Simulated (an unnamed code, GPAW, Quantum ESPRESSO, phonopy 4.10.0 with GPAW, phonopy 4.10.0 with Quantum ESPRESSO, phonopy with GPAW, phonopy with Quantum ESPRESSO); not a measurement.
# BaTe (Pm-3m): converging finite-displacement phonons

Aim: how the phonons of BaTe (Pm-3m) from displaced cells move with one setting.

Method: DFT LDA, plane waves, GBRV ultrasoft pseudopotentials (first level), in Quantum ESPRESSO 7.5.

## (1) The starting structure

Symmetry: Pm-3m, No. 221, cubic system. Conventional cell: a = 4.262 Å, b = 4.262 Å, c = 4.262 Å, α = 90.00°, β = 90.00°, γ = 90.00°. Nearest to Ba lie 8 Te at 3.69 Å. Nearest to Te lie 8 Ba at 3.69 Å. Farther neighbours and most contacts between anions are not listed.

## (2) A first look

A cheap run with smearing and empty bands tells whether the crystal has a gap, which sets the smearing width and the k meshes later on.

This step: DFT LDA, scalar-relativistic, plane waves, PAW; PAW set soft_1 (unnamed code).

File input.yaml:

```yaml
crystal:
  lattice:
    - [4.262466, 0.0, 0.0]
    - [0.0, 4.262466, 0.0]
    - [0.0, 0.0, 4.262466]
  atoms:
    - { symbol: Ba, position: [0.0, 0.0, 0.0] }
    - { symbol: Te, position: [0.5, 0.5, 0.5] }
kpoints:
  mp_grid: { grid: [4, 4, 4] }
hamiltonian:
  xc: lda
  pseudopotentials: { kind: paw, paw: { folder: soft_1 }, xc_functional: pbe }
scf:
  occupations: { method: gaussian, width: 0.1 }
output:
  forces: true
  stress: true
  eigenvalues: true
```

Command:

```console
> dft run input.yaml --threads 2 --pin off --max-ram 5120MiB --backend cpu --events-out ev --progress --plain --runs-dir out
```

Numbers of over 12 decimals in the logs are rounded to 6 here.

Output:

```text
Engine: dft, aarch64-unknown-linux-gnu
Pseudopotentials: kind: paw
Pseudopotential: Ba, paw, valence charge 10, recommended cutoff 420 eV (normal), soft_1/Ba.paw
Pseudopotential: Te, paw, valence charge 16, recommended cutoff 420 eV (normal), soft_1/Te.paw
Functional definition: SPW92
  exchange = slater_x
  correlation = pw_c
Crystal: 2 atoms, lattice volume = 77.443 Å³
Basis set: ecut = 420 eV, 1503 PW (Γ)
Bands: 17, of which v1, the nominal top of the filled ones, is band 13 counted from 1 (12 counted from 0)
Symmetry: 48 space group operations
Space group: Pm-3m (ITA 221), of the structure as read, at distance tolerance 4.3e-5 Å
k-points: 10 of 64
Non-local potential: Ba, projectors of the file, l = 0: 3, l = 1: 2, l = 2: 2, l = 3: 2
Non-local potential: Te, projectors of the file, l = 0: 2, l = 1: 2, l = 2: 2, l = 3: 1
[...]
E_ewald      = -2139.605768
  E_core_change = 0.961162  (= ΣΔE_core)
  E_smearing   = -0.000000  (= −TS)
  E_closure    = 0.000000  (closes the sum)
  Σ components = -12610.257196   (vs F -12610.257196, Δ=0.00e0)
--- Forces (eV/Å), atoms counted from 1 ---
  atom   1  Ba    -0.00000000     0.00000000     0.00000000
  atom   2  Te     0.00000000     0.00000000     0.00000000
  max |Σ_I F_I| component: 3.81e-30 eV/Å
--- Stress (GPa, compression-positive) ---
       -3.196935       0.000000       0.000000
        0.000000      -3.196935       0.000000
        0.000000       0.000000      -3.196935
  P = ⅓ Tr σ = -3.1969 GPa (-31.969 kbar)
--- Band table (eV; the first three rows and the last of 10) ---
  k-point 0: bands = [... 9 lower, -2.2910, 7.7545, 7.7545, 7.7545, 8.8505, 8.8505, 10.2745, 12.6861]
  k-point 1: bands = [... 9 lower, -1.9154, 5.8469, 7.5199, 7.5199, 9.1677, 10.3664, 12.1139, 12.8597]
  k-point 2: bands = [... 9 lower, -1.5461, 4.7491, 7.2908, 7.2908, 9.6237, 12.4261, 12.8969, 13.0011]
  k-point 9: bands = [... 9 lower, -1.3867, 5.2649, 5.2649, 5.2649, 12.7353, 12.7353, 12.7353, 14.3918]
[key lines of the parts left out:]
SCF converged after 7 iterations
Free energy (F): -12610.257196 eV
Fermi energy:    8.478271 eV
```

Elapsed: 0.74 s, on 2 threads of Arm Neoverse V1, shared host; peak memory 0.29 GiB; 1.3 s of CPU time.

Numbers from this step:

```yaml
pressure: -3.197 GPa
volume_per_atom: 38.72 Å³
gap_on_the_k_mesh: 0.7497 eV
```

A gap of 0.75 eV opens on this mesh, so the crystal is taken as an insulator; the start stands at -3.2 GPa.

## (3) The level's own cell, Quantum ESPRESSO LDA

A level has its own equilibrium cell, which is sought here; levels that aren't relaxed below take the first one's cell. Plane waves with GBRV ultrasoft potentials: the basis doesn't move with the atoms and converges with the cutoff.

This step: DFT LDA, plane waves, GBRV ultrasoft pseudopotentials (Quantum ESPRESSO 7.5).

File relax.py:

```python
import os
import numpy as np
from ase.io import read, write
from ase.calculators.espresso import Espresso, EspressoProfile
from ase.constraints import FixSymmetry
from ase.optimize import BFGS
from ase.filters import FrechetCellFilter

def calculator(label):
    return Espresso(profile=EspressoProfile(command='mpirun -n 2 pw.x -nk 2', pseudo_dir=os.path.abspath('pseudo')), directory=label,
                    pseudopotentials={'Ba': 'Ba.upf', 'Te': 'Te.upf'}, kpts=(6, 6, 6),
                    input_data=dict(ecutwfc=54.0, ecutrho=324.0, occupations='smearing', smearing='gaussian', degauss=0.002, conv_thr=1e-10,
                                    mixing_beta=0.7, electron_maxstep=200, tprnfor=True, tstress=True))

atoms = read('POSCAR')
atoms.set_constraint(FixSymmetry(atoms, symprec=1e-3))
atoms.calc = calculator('relax')
opt = BFGS(FrechetCellFilter(atoms), trajectory='relax.traj')
if not opt.run(fmax=0.002, steps=80):
    raise RuntimeError('relaxation not converged')
print('cell', atoms.cell.cellpar().round(4), 'volume per atom', round(atoms.get_volume() / len(atoms), 4))
```

File POSCAR:

```
Ba Te
 1.0000000000000000
     4.2624659999999999    0.0000000000000000    0.0000000000000000
     0.0000000000000000    4.2624659999999999    0.0000000000000000
     0.0000000000000000    0.0000000000000000    4.2624659999999999
 Ba  Te 
   1   1
Direct
  0.0000000000000000  0.0000000000000000  0.0000000000000000
  0.5000000000000000  0.5000000000000000  0.5000000000000000
```

Command:

```console
> python relax.py
```

Output:

```text
[clock times left out]
Step          Energy          fmax
BFGS:    0    -1321.548917        0.770814
BFGS:    1    -1321.572170        0.654850
BFGS:    2    -1321.625876        0.097925
BFGS:    3    -1321.627128        0.010060
BFGS:    4    -1321.627134        0.000129
cell [ 4.1244  4.1244  4.1244 90.     90.     90.    ] volume per atom 35.0792
```

Relaxation path:

| step | energy less that of the first step (eV) | volume (Å³) |
| --- | --- | --- |
| 1 | 0.0000 | 77.44 |
| 2 | -0.0233 | 76.17 |
| 3 | -0.0770 | 69.39 |
| 4 | -0.0782 | 70.24 |
| 5 | -0.0782 | 70.16 |

| conventional cell, symmetrised | before | after | change |
| --- | --- | --- | --- |
| a (Å) | 4.262 | 4.124 | -3.2 % |
| b (Å) | 4.262 | 4.124 | -3.2 % |
| c (Å) | 4.262 | 4.124 | -3.2 % |
| volume (Å³/atom) | 38.72 | 35.08 | -9.4 % |

The relaxed structure:

```
Ba Te
1.0
     4.12439    0.00000    0.00000
     0.00000    4.12439    0.00000
     0.00000    0.00000    4.12439
Ba Te
1 1
Direct
  0.00000 0.00000 0.00000
  0.50000 0.50000 0.50000
```

Worked out from the results:

```yaml
volume_per_atom: 35.08 Å³
```

The cutoff is raised for this step, since the stress converges more slowly than the forces and a low one would shrink the cell.

## (4) Forces on displaced atoms, Quantum ESPRESSO LDA (own cell)

At the zone centre all cells move alike, so single atoms of the unit cell are moved, by 0.02 Å along the few directions that symmetry leaves unlike. A plane-wave run of another program serves as the yardstick of the series.

File forces.py:

```python
import os
import numpy as np
from ase.io import read, write
from ase.calculators.espresso import Espresso, EspressoProfile
from glob import glob

def calculator(label):
    return Espresso(profile=EspressoProfile(command='mpirun -n 2 pw.x -nk 2', pseudo_dir=os.path.abspath('pseudo')), directory=label,
                    pseudopotentials={'Ba': 'Ba.upf', 'Te': 'Te.upf'}, kpts=(6, 6, 6),
                    input_data=dict(ecutwfc=40.0, ecutrho=240.0, occupations='smearing', smearing='gaussian', degauss=0.002, conv_thr=1e-10,
                                    mixing_beta=0.7, electron_maxstep=200, tprnfor=True, tstress=False))

forces = []
for name in sorted(glob('POSCAR-*')):
    atoms = read(name, format='vasp')
    atoms.calc = calculator(name.replace('POSCAR', 'disp'))
    forces.append(atoms.get_forces())
    print(name, 'energy', round(atoms.get_potential_energy(), 6), 'eV  largest force', round(float(abs(forces[-1]).max()), 5), 'eV/A', flush=True)
np.save('forces.npy', np.array(forces))
```

File POSCAR:

```
Ba Te
 1.0000000000000000
     4.1243910000000001    0.0000000000000000    0.0000000000000000
     0.0000000000000000    4.1243910000000001    0.0000000000000000
     0.0000000000000000    0.0000000000000000    4.1243910000000001
 Ba  Te 
   1   1
Direct
  0.0000000000000000  0.0000000000000000  0.0000000000000000
  0.5000000000000000  0.5000000000000000  0.5000000000000000
```

File displace.py:

```python
import phonopy
from phonopy.interface.calculator import read_crystal_structure, write_supercells_with_displacements

cell, info = read_crystal_structure('POSCAR', interface_mode='vasp')
ph = phonopy.Phonopy(cell, supercell_matrix=[1, 1, 1], primitive_matrix='P')
ph.generate_displacements(distance=0.02)
write_supercells_with_displacements('vasp', ph.supercell, ph.supercells_with_displacements)
ph.save('phonopy_disp.yaml')
print(len(ph.supercells_with_displacements), 'displaced supercells of', len(ph.supercell), 'atoms')
```

Command:

```console
> python displace.py
> python forces.py
```

Output:

```text
POSCAR-001 energy -1321.623344 eV  largest force 0.02582 eV/A
POSCAR-002 energy -1321.623357 eV  largest force 0.0258 eV/A
```

The largest force component is 0.026 eV/Å. The forces are taken at 40 Ry, well under the cutoff of the relaxation, so they carry a larger basis error.

## (5) Force constants by phonopy, Quantum ESPRESSO LDA (own cell)

Forces over shifts give the constants, symmetry fills in the rest, and the drift of the forces is removed so that the acoustic modes vanish at Γ.

File phonons.py:

```python
import numpy as np
import phonopy

ph = phonopy.load('phonopy_disp.yaml', produce_fc=False, is_nac=False)
f = np.load('forces.npy')
ph.forces = f - f.mean(axis=1, keepdims=True)
ph.produce_force_constants()
ph.symmetrize_force_constants()
ph.run_qpoints([[0, 0, 0]])
print('THz', np.round(ph.qpoints.frequencies[0], 3))
ph.set_irreps([0, 0, 0], degeneracy_tolerance=0.05)
ph.show_irreps()
```

Command:

```console
> python phonons.py
```

Output:

```text
THz [-0.     0.     0.     2.184  2.184  2.184]

-------------------------------
  Irreducible representations
-------------------------------
q-point: [0. 0. 0.]
Point group: m-3m
Point group at q-point: m-3m

Original rotation matrices:

     1         2         3         4         5         6
 --------  --------  --------  --------  --------  --------
  1  0  0  -1  0  0   0 -1  0   0  1  0  -1  0  0   1  0  0
  0  1  0   0 -1  0   1  0  0  -1  0  0   0 -1  0   0  1  0
  0  0  1   0  0 -1   0  0  1   0  0 -1   0  0  1   0  0 -1

     7         8         9        10        11        12
 --------  --------  --------  --------  --------  --------
  0  1  0   0 -1  0   1  0  0  -1  0  0   0 -1  0   0  1  0
 -1  0  0   1  0  0   0 -1  0   0  1  0  -1  0  0   1  0  0
  0  0  1   0  0 -1   0  0 -1   0  0  1   0  0 -1   0  0  1

    13        14        15        16        17        18
 --------  --------  --------  --------  --------  --------
 -1  0  0   1  0  0   0  1  0   0 -1  0   0  0  1   0  0 -1
  0  1  0   0 -1  0   1  0  0  -1  0  0   1  0  0  -1  0  0
  0  0 -1   0  0  1   0  0 -1   0  0  1   0  1  0   0 -1  0

    19        20        21        22        23        24
 --------  --------  --------  --------  --------  --------
  0  0  1   0  0 -1   0  0  1   0  0 -1   0  0  1   0  0 -1
  0 -1  0   0  1  0  -1  0  0   1  0  0   0  1  0   0 -1  0
  1  0  0  -1  0  0   0 -1  0   0  1  0  -1  0  0   1  0  0

    25        26        27        28        29        30
 --------  --------  --------  --------  --------  --------
  0  0 -1   0  0  1   0  0 -1   0  0  1   0  0 -1   0  0  1
  1  0  0  -1  0  0   0 -1  0   0  1  0  -1  0  0   1  0  0
  0 -1  0   0  1  0  -1  0  0   1  0  0   0  1  0   0 -1  0

    31        32        33        34        35        36
 --------  --------  --------  --------  --------  --------
  0  0 -1   0  0  1   0  1  0   0 -1  0   1  0  0  -1  0  0
[...]
37        38        39        40        41        42
 --------  --------  --------  --------  --------  --------
[...]
43        44        45        46        47        48
 --------  --------  --------  --------  --------  --------
[...]
Transformation matrix:

 1.000  0.000  0.000
 0.000  1.000  0.000
 0.000  0.000  1.000

Rotation matrices after transformation matrix:

     E         i        C4        S4       C4^2       sgh
 --------  --------  --------  --------  --------  --------
[...]
C4        S4       C4^2       sgh       C2        sgd
 --------  --------  --------  --------  --------  --------
[...]
C4^2       sgh       C2        sgd       C3        S6
 --------  --------  --------  --------  --------  --------
[...]
C2        sgd       C3        S6        C4        S4
 --------  --------  --------  --------  --------  --------
[...]
C3        S6        C2        sgd       C3        S6
 --------  --------  --------  --------  --------  --------
[...]
C4        S4        C3        S6        C4        S4
 --------  --------  --------  --------  --------  --------
[...]
0  1  0   0 -1  0   0  0  1   0  0 -1   0  0  1   0  0 -1
  1  0  0  -1  0  0   1  0  0  -1  0  0   0 -1  0   0  1  0

    C3        S6        C2        sgd       C3        S6
 --------  --------  --------  --------  --------  --------
  0 -1  0   0  1  0  -1  0  0   1  0  0   0 -1  0   0  1  0
  0  0  1   0  0 -1   0  0  1   0  0 -1   0  0 -1   0  0  1
 -1  0  0   1  0  0   0  1  0   0 -1  0   1  0  0  -1  0  0

    C2        sgd       C3        S6        C4        S4
 --------  --------  --------  --------  --------  --------
 -1  0  0   1  0  0   0  1  0   0 -1  0   1  0  0  -1  0  0
  0  0 -1   0  0  1   0  0 -1   0  0  1   0  0 -1   0  0  1
  0 -1  0   0  1  0  -1  0  0   1  0  0   0  1  0   0 -1  0

Character table:

  1 (  -0.000): T1u
    ( 3,   0.0) ( 3, 180.0) ( 1,   0.0) ( 1, 180.0) ( 1, 180.0) ( 1,   0.0)
    ( 1,   0.0) ( 1, 180.0) ( 1, 180.0) ( 1,   0.0) ( 1, 180.0) ( 1,   0.0)
    ( 1, 180.0) ( 1,   0.0) ( 1, 180.0) ( 1,   0.0) ( 0,   0.0) ( 0,   0.0)
    ( 1, 180.0) ( 1,   0.0) ( 0,   0.0) ( 0,   0.0) ( 1,   0.0) ( 1, 180.0)
    ( 0,   0.0) ( 0,   0.0) ( 1, 180.0) ( 1,   0.0) ( 0,   0.0) ( 0,   0.0)
    ( 1,   0.0) ( 1, 180.0) ( 0,   0.0) ( 0,   0.0) ( 1,   0.0) ( 1, 180.0)
    ( 0,   0.0) ( 0,   0.0) ( 1, 180.0) ( 1,   0.0) ( 0,   0.0) ( 0,   0.0)
    ( 1, 180.0) ( 1,   0.0) ( 0,   0.0) ( 0,   0.0) ( 1,   0.0) ( 1, 180.0)

  4 (   2.184): T1u
    ( 3,   0.0) ( 3, 180.0) ( 1,   0.0) ( 1, 180.0) ( 1, 180.0) ( 1,   0.0)
    ( 1,   0.0) ( 1, 180.0) ( 1, 180.0) ( 1,   0.0) ( 1, 180.0) ( 1,   0.0)
    ( 1, 180.0) ( 1,   0.0) ( 1, 180.0) ( 1,   0.0) ( 0,   0.0) ( 0,   0.0)
    ( 1, 180.0) ( 1,   0.0) ( 0,   0.0) ( 0,   0.0) ( 1,   0.0) ( 1, 180.0)
    ( 0,   0.0) ( 0,   0.0) ( 1, 180.0) ( 1,   0.0) ( 0,   0.0) ( 0,   0.0)
    ( 1,   0.0) ( 1, 180.0) ( 0,   0.0) ( 0,   0.0) ( 1,   0.0) ( 1, 180.0)
    ( 0,   0.0) ( 0,   0.0) ( 1, 180.0) ( 1,   0.0) ( 0,   0.0) ( 0,   0.0)
    ( 1, 180.0) ( 1,   0.0) ( 0,   0.0) ( 0,   0.0) ( 1,   0.0) ( 1, 180.0)
```

Worked out from the results:

```yaml
highest_optical_zone_centre_mode_no_lo_to_term: 72.84 cm⁻¹
lowest_optical_zone_centre_mode: 72.84 cm⁻¹
```

No LO-TO term; unit eigenvectors of the mass-weighted matrix. The modes at Γ (shares of kinetic energy by element, %):

| mode | frequency (cm⁻¹) | symmetry | Ba % | Te % |
| --- | --- | --- | --- | --- |
| 1 | 0.0 | T1u | 52 | 48 |
| 2 | 0.0 | T1u | 52 | 48 |
| 3 | 0.0 | T1u | 52 | 48 |
| 4 | 72.8 | T1u | 48 | 52 |
| 5 | 72.8 | T1u | 48 | 52 |
| 6 | 72.8 | T1u | 48 | 52 |

Displacements in mode 6 (72.8 cm⁻¹), the largest set to 1:
```
Ba1  0.00 -0.17 -0.93
Te2  0.00  0.18  1.00
```

The lowest optical mode at Γ lies at 73 cm⁻¹.

## (6) Forces on displaced atoms, k mesh 8×8×8

Forces are sums over the zone, so the k mesh is scanned at a fixed cell. Plane waves don't move with the atoms and converge with the cutoff; the PAW setups add fixed atomic parts.

This step: DFT LDA, scalar-relativistic, plane waves, GPAW PAW setups (GPAW 26.7.0).

File forces.py:

```python
import os
import numpy as np
from ase.io import read, write
from gpaw import GPAW, PW, FermiDirac
from glob import glob
from ase.parallel import parprint, world

def calculator(label):
    return GPAW(mode=PW(500), xc='LDA', kpts={'size': (8, 8, 8), 'gamma': True}, occupations=FermiDirac(0.01),
                convergence={'forces': 1e-4, 'density': 1e-7}, maxiter=200, txt=label + '.txt')

forces = []
for name in sorted(glob('POSCAR-*')):
    atoms = read(name, format='vasp')
    atoms.calc = calculator(name.replace('POSCAR', 'disp'))
    forces.append(atoms.get_forces())
    parprint(name, 'energy', round(atoms.get_potential_energy(), 6), 'eV  largest force', round(float(abs(forces[-1]).max()), 5), 'eV/A', flush=True)
if world.rank == 0:
    np.save('forces.npy', np.array(forces))
```

POSCAR is that of step 4.

displace.py is that of step 4.

Command:

```console
> python displace.py
> mpirun -n 2 gpaw python forces.py
```

Output:

```text
POSCAR-001 energy -9.438731 eV  largest force 0.0272 eV/A
POSCAR-002 energy -9.438731 eV  largest force 0.0272 eV/A
```

The largest force component is 0.027 eV/Å.

## (7) Force constants by phonopy, k mesh 8×8×8

phonons.py is that of step 5.

Command:

```console
> python phonons.py
```

Output:

```text
THz [0.    0.    0.    2.242 2.242 2.242]

-------------------------------
  Irreducible representations
-------------------------------
q-point: [0. 0. 0.]
Point group: m-3m
Point group at q-point: m-3m

Original rotation matrices:

     1         2         3         4         5         6
 --------  --------  --------  --------  --------  --------
  1  0  0  -1  0  0   0 -1  0   0  1  0  -1  0  0   1  0  0
  0  1  0   0 -1  0   1  0  0  -1  0  0   0 -1  0   0  1  0
  0  0  1   0  0 -1   0  0  1   0  0 -1   0  0  1   0  0 -1

     7         8         9        10        11        12
 --------  --------  --------  --------  --------  --------
[...]
13        14        15        16        17        18
 --------  --------  --------  --------  --------  --------
[...]
37        38        39        40        41        42
[...]
43        44        45        46        47        48
[...]
Transformation matrix:

 1.000  0.000  0.000
 0.000  1.000  0.000
 0.000  0.000  1.000

Rotation matrices after transformation matrix:

[...]
C4        S4       C4^2       sgh       C2        sgd
[...]
C4^2       sgh       C2        sgd       C3        S6
[...]
C2        sgd       C3        S6        C4        S4
[...]
C3        S6        C2        sgd       C3        S6
[...]
C4        S4        C3        S6        C4        S4
[...]
C3        S6        C2        sgd       C3        S6
 --------  --------  --------  --------  --------  --------
[...]
C2        sgd       C3        S6        C4        S4
 --------  --------  --------  --------  --------  --------
[...]
0  0 -1   0  0  1   0  0 -1   0  0  1   0  0 -1   0  0  1
  0 -1  0   0  1  0  -1  0  0   1  0  0   0  1  0   0 -1  0

Character table:

  1 (  -0.000): T1u
    ( 3,   0.0) ( 3, 180.0) ( 1,   0.0) ( 1, 180.0) ( 1, 180.0) ( 1,   0.0)
    ( 1,   0.0) ( 1, 180.0) ( 1, 180.0) ( 1,   0.0) ( 1, 180.0) ( 1,   0.0)
    ( 1, 180.0) ( 1,   0.0) ( 1, 180.0) ( 1,   0.0) ( 0,   0.0) ( 0,   0.0)
[...]
4 (   2.242): T1u
[...]
( 0,   0.0) ( 0,   0.0) ( 1, 180.0) ( 1,   0.0) ( 0,   0.0) ( 0,   0.0)
    ( 1, 180.0) ( 1,   0.0) ( 0,   0.0) ( 0,   0.0) ( 1,   0.0) ( 1, 180.0)
```

The highest optical mode goes from 72.8 cm⁻¹ in the first run to 74.8 cm⁻¹ in the same cell.

## (8) The two compared: Quantum ESPRESSO LDA GBRV ultrasoft 40 (own cell) and GPAW LDA 500, k 8x8x8

Modes are matched by rank at each shared wavevector, so modes of unlike symmetry can be paired where their order differs.

Worked out from the results:

| Property | Result |
| --- | --- |
| root-mean-square difference | 1.94 cm⁻¹ |
| largest difference | 1.94 cm⁻¹ |

Mode numbers are those of the first run; the acoustic modes at Γ are left out. Frequencies side by side, by row:

| q (reciprocal lattice) | mode | Quantum ESPRESSO LDA GBRV ultrasoft 40 (own cell) (cm⁻¹) | GPAW LDA 500, k 8x8x8 (cm⁻¹) |
| --- | --- | --- | --- |
| 0 0 0 | 4 | 72.84 | 74.78 |
| 0 0 0 | 5 | 72.84 | 74.78 |
| 0 0 0 | 6 | 72.84 | 74.78 |

The largest difference on the solved modes is 1.94 cm⁻¹, 2.7 % of the first level's highest frequency.

## (9) Displaced cells, k mesh 2×2×2

Edit forces.py of step 6 so:

```diff
@@ -8,3 +8,3 @@
 def calculator(label):
-    return GPAW(mode=PW(500), xc='LDA', kpts={'size': (8, 8, 8), 'gamma': True}, occupations=FermiDirac(0.01),
+    return GPAW(mode=PW(500), xc='LDA', kpts={'size': (2, 2, 2), 'gamma': True}, occupations=FermiDirac(0.01),
                 convergence={'forces': 1e-4, 'density': 1e-7}, maxiter=200, txt=label + '.txt')
```

POSCAR is that of step 6.

displace.py is that of step 6.

Command:

```console
> python displace.py
> mpirun -n 2 gpaw python forces.py
```

Output:

```text
POSCAR-001 energy -8.380462 eV  largest force 0.14324 eV/A
POSCAR-002 energy -8.380462 eV  largest force 0.14324 eV/A
```

The largest force component is 0.14 eV/Å.

[end of part 1 of 2]

[Host names and launcher messages were left out of these logs when they were recorded.]

[Logs are printed without paths, hosts, clocks, repeated set-up lines and the standing remarks that a program may print on its own settings, such as how far it seeks lower states.]

[Hosts, paths, dates, database ids (printed as entryN), source tags and the programs' standing remarks are cut or masked in the printed files.]
